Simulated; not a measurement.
# V_C (+1) in a 64-atom cell of SiC (F-43m)

How does the lattice of SiC (F-43m) respond to V_C at charge +1, and which states lie at the filling edge? The model is a cell of 64 host atoms with 1 C taken out.

Calculated with an electronic-structure code; plane-wave PAW DFT, r2SCAN; relaxation and single points of a defect supercell at fixed charge in a uniform background.

### Step 1. The structure

The cell holds 63 atoms: 32 Si and 31 C. Its edges and angles: a = 8.713 Å, b = 8.713 Å, c = 8.713 Å, α = 90.0°, β = 90.0°, γ = 90.0°. It derives from SiC (space group F-43m). Nearest the centre at fractional (0.375, 0.375, 0.375): Si11 at 1.89 Å, Si18 at 1.89 Å, Si56 at 1.89 Å, Si33 at 1.89 Å, C30 at 3.08 Å, C22 at 3.08 Å, C14 at 3.08 Å, C13 at 3.08 Å. The cell carries charge +1.

The host's dielectric constants go in as inputs: 7.06 for the electrons alone, 10.43 with the ions, computed on the host (DFPT, PBEsol, on the r2SCAN cell), and a cell off the functional's own equilibrium shifts the ionic part.

The cell's shortest repeat is 8.7 Å.

Spin is on, and the cell's moment is fixed at 1 μB.

### Step 2. Relaxing the atoms, r2SCAN

Each atom starts 0.05 Å or so off its site in a random direction: a symmetric start keeps its symmetry, and would miss off-centre moves and Jahn–Teller distortions. Forces are taken at one point at (¼, ¼, ¼). The cell holds 1 electron fewer than the neutral one, with a uniform background that keeps it neutral on the whole. The electron count is odd, so at least one spin is unpaired; this run locks the moment at 1 μB.

Input file qp1_M1.relax/input.yaml:

```yaml
crystal:
  lattice:
    - [8.71318497, 0.0, 0.0]
    - [0.0, 0.0, -8.71318497]
    - [0.0, 8.71318497, 0.0]
  atoms:
    - { symbol: Si, position: [0.0, 0.0, 0.0] }
    - { symbol: Si, position: [0.0, 0.25, 0.25] }
    - { symbol: Si, position: [0.25, 0.0, 0.25] }
    - { symbol: Si, position: [0.25, 0.25, 0.0] }
    - { symbol: C, position: [0.125, 0.125, 0.375] }
    - { symbol: C, position: [0.125, 0.375, 0.125] }
    - { symbol: C, position: [0.375, 0.125, 0.125] }
    - { symbol: Si, position: [0.0, 0.0, 0.5] }
    - { symbol: Si, position: [0.0, 0.25, 0.75] }
    - { symbol: Si, position: [0.25, 0.0, 0.75] }
    - { symbol: Si, position: [0.25, 0.25, 0.5] }
    - { symbol: C, position: [0.125, 0.125, 0.875] }
    - { symbol: C, position: [0.125, 0.375, 0.625] }
    - { symbol: C, position: [0.375, 0.125, 0.625] }
    - { symbol: C, position: [0.375, 0.375, 0.875] }
    - { symbol: Si, position: [0.0, 0.5, 0.0] }
    - { symbol: Si, position: [0.0, 0.75, 0.25] }
    - { symbol: Si, position: [0.25, 0.5, 0.25] }
    - { symbol: Si, position: [0.25, 0.75, 0.0] }
    - { symbol: C, position: [0.125, 0.625, 0.375] }
    - { symbol: C, position: [0.125, 0.875, 0.125] }
    - { symbol: C, position: [0.375, 0.625, 0.125] }
    - { symbol: C, position: [0.375, 0.875, 0.375] }
    - { symbol: Si, position: [0.0, 0.5, 0.5] }
    - { symbol: Si, position: [0.0, 0.75, 0.75] }
    - { symbol: Si, position: [0.25, 0.5, 0.75] }
    - { symbol: Si, position: [0.25, 0.75, 0.5] }
    - { symbol: C, position: [0.125, 0.625, 0.875] }
    - { symbol: C, position: [0.125, 0.875, 0.625] }
    - { symbol: C, position: [0.375, 0.625, 0.625] }
    - { symbol: C, position: [0.375, 0.875, 0.875] }
    - { symbol: Si, position: [0.5, 0.0, 0.0] }
    - { symbol: Si, position: [0.5, 0.25, 0.25] }
    - { symbol: Si, position: [0.75, 0.0, 0.25] }
    - { symbol: Si, position: [0.75, 0.25, 0.0] }
    - { symbol: C, position: [0.625, 0.125, 0.375] }
    - { symbol: C, position: [0.625, 0.375, 0.125] }
    - { symbol: C, position: [0.875, 0.125, 0.125] }
    - { symbol: C, position: [0.875, 0.375, 0.375] }
    - { symbol: Si, position: [0.5, 0.0, 0.5] }
    - { symbol: Si, position: [0.5, 0.25, 0.75] }
    - { symbol: Si, position: [0.75, 0.0, 0.75] }
    - { symbol: Si, position: [0.75, 0.25, 0.5] }
    - { symbol: C, position: [0.625, 0.125, 0.875] }
    - { symbol: C, position: [0.625, 0.375, 0.625] }
    - { symbol: C, position: [0.875, 0.125, 0.625] }
    - { symbol: C, position: [0.875, 0.375, 0.875] }
    - { symbol: Si, position: [0.5, 0.5, 0.0] }
    - { symbol: Si, position: [0.5, 0.75, 0.25] }
    - { symbol: Si, position: [0.75, 0.5, 0.25] }
    - { symbol: Si, position: [0.75, 0.75, 0.0] }
    - { symbol: C, position: [0.625, 0.625, 0.375] }
    - { symbol: C, position: [0.625, 0.875, 0.125] }
    - { symbol: C, position: [0.875, 0.625, 0.125] }
    - { symbol: C, position: [0.875, 0.875, 0.375] }
    - { symbol: Si, position: [0.5, 0.5, 0.5] }
    - { symbol: Si, position: [0.5, 0.75, 0.75] }
    - { symbol: Si, position: [0.75, 0.5, 0.75] }
    - { symbol: Si, position: [0.75, 0.75, 0.5] }
    - { symbol: C, position: [0.625, 0.625, 0.875] }
    - { symbol: C, position: [0.625, 0.875, 0.625] }
    - { symbol: C, position: [0.875, 0.625, 0.625] }
    - { symbol: C, position: [0.875, 0.875, 0.875] }
  host:
    repeats: [2, 2, 2]
    atoms:
      - { symbol: Si, position: [0.0, 0.0, 0.0] }
      - { symbol: Si, position: [0.0, 0.5, 0.5] }
      # ... 6 more atoms of the perfect host
total_charge: 1
basis:
  ecutwfc: 500
  xc_grid: 2
hamiltonian:
  xc: r2scan
  pseudopotentials: { kind: paw, paw: { folder: soft_1 } }
kpoints:
  mp_grid: { grid: [1, 1, 1], shift: [0.25, 0.25, 0.25] }
magnetization:
  spin_polarized: true
  initial_magnetization: 1
  spin_locking: { lock_magnetization: hard }
scf:
  occupations: { method: fixed }
  max_iter: 80
output:
  forces: true
  charged_corrections:
    epsilon: 7.06
    static_epsilon: 10.43
    defect_position: [0.375, 0.375, 0.375]
relax:
  f_tol: 0.02
  max_steps: 80
  random_displacement: { amplitude: 0.05, seed: 3981 }
checkpoint:
  write: "../qp1_M1.relax.run"
  compress: false
  write_wavefunctions: true
  write_every: 100000
```

Launch:

```console
dft run input.yaml --threads 4 --pin off --max-ram 7536MiB --backend cpu --events-out ev --progress --plain --runs-dir out
```

Numbers of over 12 decimals in the logs are rounded to 6 here.

The log of the run:

```text
[... repeated set-up lines and file paths are left out, and long positions are rounded to six places ...]
Warning: This run holds its total moment fixed (magnetization.spin_locking.lock_magnetization: hard) and mixes its density by anderson or broyden (scf.mixing.algorithm, typed or taken by auto). [...]
Engine: dft, aarch64-unknown-linux-gnu
Pseudopotentials: kind: paw
Pseudopotential: Si, paw, valence charge 4, recommended cutoff 500 eV (meta_gga), soft_1/Si.paw
Pseudopotential: C, paw, valence charge 4, recommended cutoff 500 eV (meta_gga), soft_1/C.paw
Functional definition: r2SCAN
  parameter k0 = 0.174
  parameter k1 = 0.065
  parameter a1 = 4.9479
  exchange = r2scan_x(k0 = k0, k1 = k1, a1 = a1)
  correlation = r2scan_c
Crystal: 63 atoms, lattice volume = 661.501 Å³
Basis set: ecut = 500 eV, 16831 PW (Γ), exchange–correlation on 128×128×128 points (8 copies of the dense FFT grid, shifted against one another)
Bands: 189, of which v1, the nominal top of the filled ones, is band 126 counted from 1 (125 counted from 0)
Symmetry: 1 space group operations
k-points: 1
Non-local potential: Si, projectors of the file, l = 0: 2, l = 1: 2, l = 2: 1
Non-local potential: C, projectors of the file, l = 0: 2, l = 1: 2, l = 2: 1
PAW form: soft (Blöchl's): semilocal exchange-correlation on the pseudo side does not see the compensation charge
PAW frozen core: Si, regenerated for the run's functional (the file was generated under x = pbe(κ = 0.804, μ = 0.219515), c = pbe(β = 0.066725))
PAW frozen core: C, regenerated for the run's functional (the file was generated under x = pbe(κ = 0.804, μ = 0.219515), c = pbe(β = 0.066725))
PAW one-centre angular grid: Si, 302 points (default); XC on 160 Gauss nodes
PAW one-centre angular grid: C, 302 points (default); XC on 219 of its mesh's 2255 points in the sphere
Initial density: superposition of atomic densities (chi_scale 0.1, normalization cell)
Starting moments: Σ|m| = 1 μB on 63 of 63 sites
Initial wavefunctions: pseudopotential atomic-orbital guess
Functional: x = r2scan, c = r2scan; τ floored in thin density (d = 2e-4 eV/Å³)
SCF iter   1: F=—  HF=-28320.831443 eV  |F-HF|=—  |Δ(HF+E_count)|=         —  Δρ=7.32e-2 (↑7.23e-2 ↓7.32e-2)  dr2=1.81e2  dr2_τ=4.44e0  dr2_m=2.17e-2  M=1.000 μB ∫|m|=1.001 μB  β_m=1.20  ethr=3.10e-3  ⟨swp⟩=5.0  Hψ=1312  notcnv=0  defer=122
preconditioner: auto → Resta (q_TF=auto, 2.321 Å⁻¹)  ε∞=3.8  [insulator: Δε(μ)=0.135 eV  Ē_g=13.564 eV  n_scr=146 (ndim 8)  ℏωp=22.9 eV  f_vac=0.000  ε∞_Penn≈3.8]
spin=Collinear: Resta preconditioning applied to the charge; magnetization (m = ρ↑ − ρ↓) channel mixes plain (no charge-response kernel on spin).
SCF iter   2: F=—  HF=-28285.143668 eV  |F-HF|=—  |Δ(HF+E_count)|=    3.57e1  Δρ=4.19e-2 (↑4.19e-2 ↓4.19e-2)  dr2=5.78e1  dr2_τ=2.41e-1  dr2_m=5.83e-3  M=1.000 μB ∫|m|=1.119 μB  β_m=1.20  ethr=3.10e-3  ⟨swp⟩=3.0  Hψ=661  notcnv=0  defer=120  κ⁻¹=1.0e0(r=1)
SCF iter   3: F=—  HF=-28274.111735 eV  |F-HF|=—  |Δ(HF+E_count)|=    1.10e1  Δρ=1.58e-2 (↑1.58e-2 ↓1.58e-2)  dr2=4.61e0  dr2_τ=2.08e-2  dr2_m=6.77e-4  M=1.000 μB ∫|m|=1.242 μB  β_m=1.20  ethr=3.10e-3  ⟨swp⟩=3.0  Hψ=660  notcnv=0  defer=122  κ⁻¹=5.8e-2(r=2)
SCF iter   4: F=—  HF=-28274.550813 eV  |F-HF|=—  |Δ(HF+E_count)|=   4.39e-1  Δρ=1.06e-2 (↑1.05e-2 ↓1.06e-2)  dr2=1.74e0  dr2_τ=8.90e-3  dr2_m=5.26e-5  M=1.000 μB ∫|m|=1.243 μB  β_m=1.20  ethr=1.84e-3  ⟨swp⟩=3.0  Hψ=519  notcnv=0  defer=122  κ⁻¹=3.5e-3(r=3)
SCF iter   5: F=—  HF=-28274.848437 eV  |F-HF|=—  |Δ(HF+E_count)|=   2.98e-1  Δρ=1.23e-3 (↑1.23e-3 ↓1.22e-3)  dr2=4.10e-2  dr2_τ=4.23e-4  dr2_m=1.67e-4  M=1.000 μB ∫|m|=1.222 μB  β_m=1.20  ethr=6.93e-4  ⟨swp⟩=3.0  Hψ=518  notcnv=0  defer=122  κ⁻¹=6.6e-5(r=4)
SCF iter   6: F=—  HF=-28274.849274 eV  |F-HF|=—  |Δ(HF+E_count)|=   8.37e-4  Δρ=6.78e-4 (↑6.72e-4 ↓6.78e-4)  dr2=1.11e-2  dr2_τ=7.41e-5  dr2_m=2.74e-5  M=1.000 μB ∫|m|=1.215 μB  β_m=1.20  ethr=1.63e-5  ⟨swp⟩=3.0  Hψ=525  notcnv=0  defer=123  κ⁻¹=5.1e-5(r=5)
SCF iter   7: F=—  HF=-28274.851744 eV  |F-HF|=—  |Δ(HF+E_count)|=   2.47e-3  Δρ=3.42e-4 (↑3.39e-4 ↓3.42e-4)  dr2=1.92e-3  dr2_τ=1.03e-5  dr2_m=9.11e-6  M=1.000 μB ∫|m|=1.212 μB  β_m=1.20  ethr=4.42e-6  ⟨swp⟩=3.0  Hψ=458  notcnv=0  defer=123  κ⁻¹=4.6e-6(r=6)
SCF iter   8: F=—  HF=-28274.852635 eV  |F-HF|=—  |Δ(HF+E_count)|=   8.91e-4  Δρ=1.63e-4 (↑1.63e-4 ↓1.60e-4)  dr2=4.79e-4  dr2_τ=2.41e-6  dr2_m=5.04e-6  M=1.000 μB ∫|m|=1.213 μB  β_m=1.20  ethr=7.63e-7  ⟨swp⟩=2.0  Hψ=513  notcnv=0  defer=123  κ⁻¹=2.2e-6(r=7)
SCF iter   9: F=—  HF=-28274.852870 eV  |F-HF|=—  |Δ(HF+E_count)|=   2.35e-4  Δρ=3.72e-5 (↑3.72e-5 ↓3.45e-5)  dr2=3.05e-5  dr2_τ=1.55e-7  dr2_m=8.32e-7  M=1.000 μB ∫|m|=1.213 μB  β_m=1.20  ethr=1.91e-7  ⟨swp⟩=2.0  Hψ=507  notcnv=0  defer=123  κ⁻¹=2.4e-7(r=8)
SCF iter  10: F=—  HF=-28274.852879 eV  |F-HF|=—  |Δ(HF+E_count)|=   9.01e-6  Δρ=1.92e-5 (↑1.91e-5 ↓1.92e-5)  dr2=8.39e-6  dr2_τ=3.34e-8  dr2_m=1.32e-7  M=1.000 μB ∫|m|=1.212 μB  β_m=1.20  ethr=3.98e-9  ⟨swp⟩=4.5  Hψ=1078  notcnv=0  κ⁻¹=1.3e-7(r=8)
SCF iter  11: F=—  HF=-28274.852878 eV  |F-HF|=—  |Δ(HF+E_count)|=   8.77e-7  Δρ=9.57e-6 (↑9.57e-6 ↓9.48e-6)  dr2=2.08e-6  dr2_τ=7.58e-9  dr2_m=3.77e-8  M=1.000 μB ∫|m|=1.212 μB  β_m=1.20  ethr=3.34e-9  ⟨swp⟩=4.0  Hψ=1071  notcnv=0  κ⁻¹=3.8e-7(r=8)
SCF iter  12: F=-28274.852878 eV  HF=-28274.852878 eV  |F-HF|=1.35e-7  |Δ(HF+E_count)|=   4.56e-7  Δρ=4.89e-6 (↑4.47e-6 ↓4.89e-6)  dr2=4.89e-7  dr2_τ=2.28e-9  dr2_m=1.41e-8  M=1.000 μB ∫|m|=1.212 μB  ethr=8.29e-10  ⟨swp⟩=3.5  Hψ=839  notcnv=0
SCF 1 converged in 12 iterations: F = -28274.852878 eV  dr2 = 4.89e-7
  greatest PAW one-centre occupation: 0.668 electrons in one spin orbital (limit 2), on the C atom at site 21 (counted from 0), in its partial waves of l = 0
relax step   1: F+E_penalty+E_count = -28274.85287832 eV  Δ(F+E_penalty+E_count) = +0.000e0 eV  max|allowed force component| = 2.126e0 eV/Å  Δτ_max = 0.0000 Å  (12 SCF iters, dr2 threshold 1.00e-5 eV, accepted)
[... the SCF cycles and remarks between the steps are left out from here to the last step ...]
relax step   2: F+E_penalty+E_count = -28276.56251514 eV  Δ(F+E_penalty+E_count) = -1.710e0 eV  max|allowed force component| = 1.034e0 eV/Å  Δτ_max = 0.0969 Å  (8 SCF iters, dr2 threshold 1.00e-4 eV, accepted)
relax step   3: F+E_penalty+E_count = -28277.05653769 eV  Δ(F+E_penalty+E_count) = -4.940e-1 eV  max|allowed force component| = 1.631e-1 eV/Å  Δτ_max = 0.0505 Å  (8 SCF iters, dr2 threshold 6.68e-5 eV, accepted)
[...]
SCF iter   5: F=—  HF=-28277.066585 eV  |F-HF|=—  |Δ(HF+E_count)|=   3.88e-5  Δρ=4.94e-5 (↑4.84e-5 ↓4.94e-5)  dr2=4.15e-5  dr2_τ=1.81e-7  dr2_m=7.86e-7  M=1.000 μB ∫|m|=1.203 μB  β_m=1.20  ethr=1.23e-7  ⟨swp⟩=2.0  Hψ=477  notcnv=0  defer=121  κ⁻¹=1.0e-3(r=4)
SCF iter   6: F=—  HF=-28277.066947 eV  |F-HF|=—  |Δ(HF+E_count)|=   3.62e-4  Δρ=2.70e-5 (↑2.49e-5 ↓2.70e-5)  dr2=1.27e-5  dr2_τ=5.53e-8  dr2_m=1.14e-7  M=1.000 μB ∫|m|=1.203 μB  β_m=1.20  ethr=1.65e-8  ⟨swp⟩=2.0  Hψ=432  notcnv=0  defer=116  κ⁻¹=3.4e-4(r=5)
SCF iter   7: F=—  HF=-28277.066951 eV  |F-HF|=—  |Δ(HF+E_count)|=   4.16e-6  Δρ=6.95e-6 (↑6.95e-6 ↓6.62e-6)  dr2=9.21e-7  dr2_τ=4.83e-9  dr2_m=4.22e-8  M=1.000 μB ∫|m|=1.202 μB  β_m=1.20  ethr=5.07e-9  ⟨swp⟩=2.0  Hψ=504  notcnv=0  defer=116  κ⁻¹=3.9e-5(r=6)
SCF iter   8: F=—  HF=-28277.066952 eV  |F-HF|=—  |Δ(HF+E_count)|=   7.22e-7  Δρ=3.79e-6 (↑3.65e-6 ↓3.79e-6)  dr2=2.86e-7  dr2_τ=1.19e-9  dr2_m=3.25e-9  M=1.000 μB ∫|m|=1.202 μB  β_m=1.20  ethr=3.67e-10  ⟨swp⟩=2.0  Hψ=507  notcnv=0  defer=116  κ⁻¹=7.3e-6(r=7)
SCF iter   9: F=—  HF=-28277.066952 eV  |F-HF|=—  |Δ(HF+E_count)|=   1.34e-7  Δρ=1.79e-6 (↑1.79e-6 ↓1.71e-6)  dr2=5.36e-8  dr2_τ=2.68e-10  dr2_m=1.66e-9  M=1.000 μB ∫|m|=1.203 μB  β_m=1.20  ethr=3.98e-11  ⟨swp⟩=5.0  Hψ=1091  notcnv=0  κ⁻¹=1.7e-6(r=8)
SCF iter  10: F=-28277.066952 eV  HF=-28277.066952 eV  |F-HF|=2.95e-9  |Δ(HF+E_count)|=   4.16e-8  Δρ=6.95e-7 (↑6.95e-7 ↓6.22e-7)  dr2=7.54e-9  dr2_τ=4.55e-11  dr2_m=2.41e-10  M=1.000 μB ∫|m|=1.203 μB  ethr=2.13e-11  ⟨swp⟩=4.0  Hψ=895  notcnv=0
SCF 8 converged in 10 iterations: F = -28277.066952 eV  dr2 = 7.54e-9
relax step   8: F+E_penalty+E_count = -28277.06695216 eV  Δ(F+E_penalty+E_count) = -2.138e-4 eV  max|allowed force component| = 2.965e-3 eV/Å  Δτ_max = 0.0041 Å  (10 SCF iters, accepted)
NSCF: frozen V_eff on 1 k-points
the band table was solved once a step of the walk had ended and its energy, with any forces and stress, was formed, with the checks that follow a solve (2173 applications of the Hamiltonian). They found nothing against the state; [...]
iter 1 solved again at ethr=3.03e-12 eV; its pass at ethr=3.10e-3 eV (dr2=7.61e-9 eV) is discarded
SCF iter   1: F=—  HF=-28277.066952 eV  |F-HF|=—  |Δ(HF+E_count)|=         —  Δρ=6.95e-7 (↑6.95e-7 ↓6.22e-7)  dr2=7.53e-9  dr2_τ=4.54e-11  dr2_m=2.42e-10  M=1.000 μB ∫|m|=1.203 μB  β_m=1.20  ethr=3.03e-12  ⟨swp⟩=1.0  Hψ=1054  notcnv=0
SCF iter   2: F=-28277.066952 eV  HF=-28277.066952 eV  |F-HF|=1.88e-9  |Δ(HF+E_count)|=   2.46e-9  Δρ=4.79e-7 (↑4.79e-7 ↓4.68e-7)  dr2=4.00e-9  dr2_τ=1.73e-11  dr2_m=2.24e-11  M=1.000 μB ∫|m|=1.203 μB  ethr=3.00e-12  ⟨swp⟩=3.0  Hψ=807  notcnv=0
SCF 9 converged in 2 iterations: F = -28277.066952 eV  dr2 = 4.00e-9
NSCF: frozen V_eff on 1 k-points
the band table was solved once a step of the walk had ended and its energy, with any forces and stress, was formed, with the checks that follow a solve (1342 applications of the Hamiltonian). They found nothing against the state; [...]
SCF converged after 2 iterations
Stability not checked: this state was not tested for a lower state beside it, because the mixer in use, unlike msr1, does not test its closes by its own steps (another_mixer; see scf.mixing.algorithm and scf.lower_state_search)
Magnetization: 1.0000 μB (126.0000 up, 125.0000 down)
Absolute magnetization: 1.2074 μB (∫|ρ↑−ρ↓|, with the PAW one-centre terms)
Spin contamination: 0.0097 ħ² per cell (⟨S²⟩ above its minimum at these occupations)
Per-site moments (μB) at R_I (Å): [(0.000239943, 0.777163), (0.000229776, 0.775791), (0.000227833, 0.775812), [... 60 left out ...]
Free energy (F): -28277.066952 eV
Harris-Foulkes:  -28277.066952 eV  (|F-HF|=1.88e-9)
Internal energy: -28277.066952 eV  (E = F + TS)
E sigma→0 (E₀):  -28277.066952 eV
Fermi energy:    10.687461 (↑ 10.687461, ↓ 8.910164) eV
--- Per-component energies (eV) ---
  E_band       = 771.347134
  E_kinetic    = 4165.019832
  E_local      = -3127.463552  (includes V_loc(G=0)·N_el)
  E_nonlocal   = 1382.056944
  E_hartree    = 1078.004316
  E_xc         = -3184.054325
  E_vxc        = -3684.516997  (∫ρ·V_xc dr)
  E_paw        = -19734.446460  (= ΣΔE_a)
  E_vpaw       = -290.833718  (= ΣTr[D̂ρ^β])
  E_aug_tail   = 0.000466  (compensation charges beyond the density's cutoff)
  E_vtau       = 171.075333  (kinetic-family band-sum trace: ∫τ·v_τ [+ j·A + Jᵃ·Aᵃ] dr)
  E_ewald      = -8852.970323
  E_core_change = -3.213850  (= ΣΔE_core)
  E_smearing   = -0.000000  (= −TS)
  E_closure    = 0.000000  (closes the sum)
  E_deformation_potential = 17.893307  (in the stress; not in F)
  Σ components = -28277.066952   (vs F -28277.066952, Δ=0.00e0)
--- Forces (eV/Å), atoms counted from 1 ---
  atom   1  Si     0.00172291     0.00120165    -0.00080786
  atom   2  Si     0.00048519     0.00041371     0.00031926
  [... 2 atoms left out ...]
  atom   5  C      0.00135358     0.00000609    -0.00134812
  atom   6  C      0.00097873     0.00128590    -0.00048635
  [... 4 atoms left out ...]
  atom  11  Si    -0.00010971    -0.00006586     0.00043752
  [... 1 atom left out ...]
  atom  13  C      0.00021746    -0.00284079     0.00104569
  atom  14  C     -0.00064147    -0.00128278    -0.00185723
  [... 3 atoms left out ...]
  atom  18  Si    -0.00088917     0.00006634    -0.00058588
  [... 3 atoms left out ...]
  atom  22  C     -0.00003390    -0.00123658     0.00031672
  [... 7 atoms left out ...]
  atom  30  C     -0.00211554     0.00168130    -0.00188517
  [... 2 atoms left out ...]
  atom  33  Si     0.00015009    -0.00141190     0.00015696
  [... 22 atoms left out ...]
  atom  56  Si    -0.00171505    -0.00057299     0.00287556
  [... 7 atoms left out ...]
  max |Σ_I F_I| component: 3.87e-3 eV/Å
--- Charged-cell corrections in eV (Makov–Payne, q = +1.000 e, ε = 10.430) ---
  F (periodic)     = -28277.066952  (uncorrected; the corrections below are reported, never added to it)
  E_corr1          = +0.224784  (monopole, q²α_M/2εL)
  F Makov-Payne    = -28276.842168  (F + E_corr1; no measured alignment; for a localised charge, not one spread in a band: unchecked)
  no potential alignment in this run, which stands beside a crystal: run the host's input off dft write-host-input, and read the two finished runs by dft place-levels (neither reads a slab, a wire or a sheet, whose cell leaves a vacuum)
--- Band table (eV) ---
  k-point 0 ↑: bands = ["-6.5891", "-5.8083", "-5.8083", "-5.6911", [... 181 left out ...] "17.8621", "17.8622", "17.8992", "17.9305"]
  k-point 0 ↓: bands = ["-6.5735", "-5.7989", "-5.7989", "-5.6637", [... 181 left out ...] "17.9091", "17.9092", "17.9337", "17.9817"]
--- Relaxed structure (8 steps of the walk, 6 accepted, 0 SCFs on fresh bases) ---
  F+E_penalty+E_count = -28277.06695216 eV   max|allowed force component| = 2.965e-3 eV/Å
  atoms:
    - { symbol: Si, position: [-0.000712, -0.000873, -0.000187] }
    - { symbol: Si, position: [-0.002082, 0.248914, 0.249591] }
    [... 2 atoms left out ...]
    - { symbol: C, position: [0.123283, 0.123119, 0.373187] }
    - { symbol: C, position: [0.123282, 0.372500, 0.123798] }
    [... 4 atoms left out ...]
    - { symbol: Si, position: [0.244830, 0.244680, 0.499033] }
    [... 1 atom left out ...]
    - { symbol: C, position: [0.126826, 0.375762, 0.622473] }
    - { symbol: C, position: [0.375917, 0.126657, 0.622461] }
    [... 3 atoms left out ...]
    - { symbol: Si, position: [0.244846, 0.498319, 0.245369] }
    [... 3 atoms left out ...]
    - { symbol: C, position: [0.375918, 0.621766, 0.127362] }
    [... 7 atoms left out ...]
    - { symbol: C, position: [0.374954, 0.626699, 0.627385] }
    [... 2 atoms left out ...]
    - { symbol: Si, position: [0.498518, 0.244700, 0.245372] }
    [... 22 atoms left out ...]
    - { symbol: Si, position: [0.507137, 0.506930, 0.507617] }
    [... 7 atoms left out ...]
```

Wall time 3.2 min (4 threads of Arm Neoverse V1, shared host); peak memory 2.1 GiB.

Relaxation path:

```
step  energy less that of the first step (eV)  largest force component (eV/Å)
   1                                   0.0000                          2.1263
   2                                  -1.7096                          1.0337
   3                                  -2.2037                          0.1631
   4                                  -2.1805                          0.2997
   5                                  -2.2134                          0.0435
   6                                  -2.2139                          0.0222
   7                                  -2.1771                          0.2721
   8                                  -2.2141                          0.0030
```

Relaxation steps 4, 7 were tried and not accepted.

The atoms that moved most (Å, from the sites as typed, ahead of the random displacement, the mean shift of all atoms taken out):

```
atom      dx      dy      dz  length
Si56   0.066   0.065  -0.065   0.113
Si11  -0.042  -0.009   0.041   0.059
Si18  -0.041  -0.041   0.010   0.059
Si33  -0.009  -0.041   0.041   0.059
 C22   0.011   0.020   0.023   0.032
 C36  -0.023   0.011  -0.019   0.032
 C20   0.019   0.011   0.023   0.032
 C14   0.011  -0.023  -0.019   0.032
```

The largest force component ends at 0.0030 eV/Å, within the tolerance of 0.02 eV/Å. The energy fell by 2.21 eV, counted from the randomly displaced start.

Neighbours of the ideal centre at the end:

```
atom  distance (Å)
Si18         1.928
Si33         1.930
Si11         1.935
Si56         1.996
 C22         3.046
 C37         3.047
 C20         3.049
 C36         3.052
 C13         3.054
 C14         3.055
  C6         3.099
  C7         3.099
  C5         3.103
 C52         3.103
 C30         3.106
 C45         3.107
```

[end of part 1 of 2]

[Logs are printed without paths, hosts, clocks, repeated set-up lines and the standing remarks that a program may print on its own settings, such as how far it seeks lower states.]

[Hosts, paths, dates, database ids (printed as entryN), source tags and the programs' standing remarks are cut or masked in the printed files.]

[A defect's name tells the site on which it was built; relaxed atoms can leave that site.]

[For some hosts the program warned that the k-mesh of the response run may be too coarse for force constants and the static dielectric constant; such warnings are not shown here.]
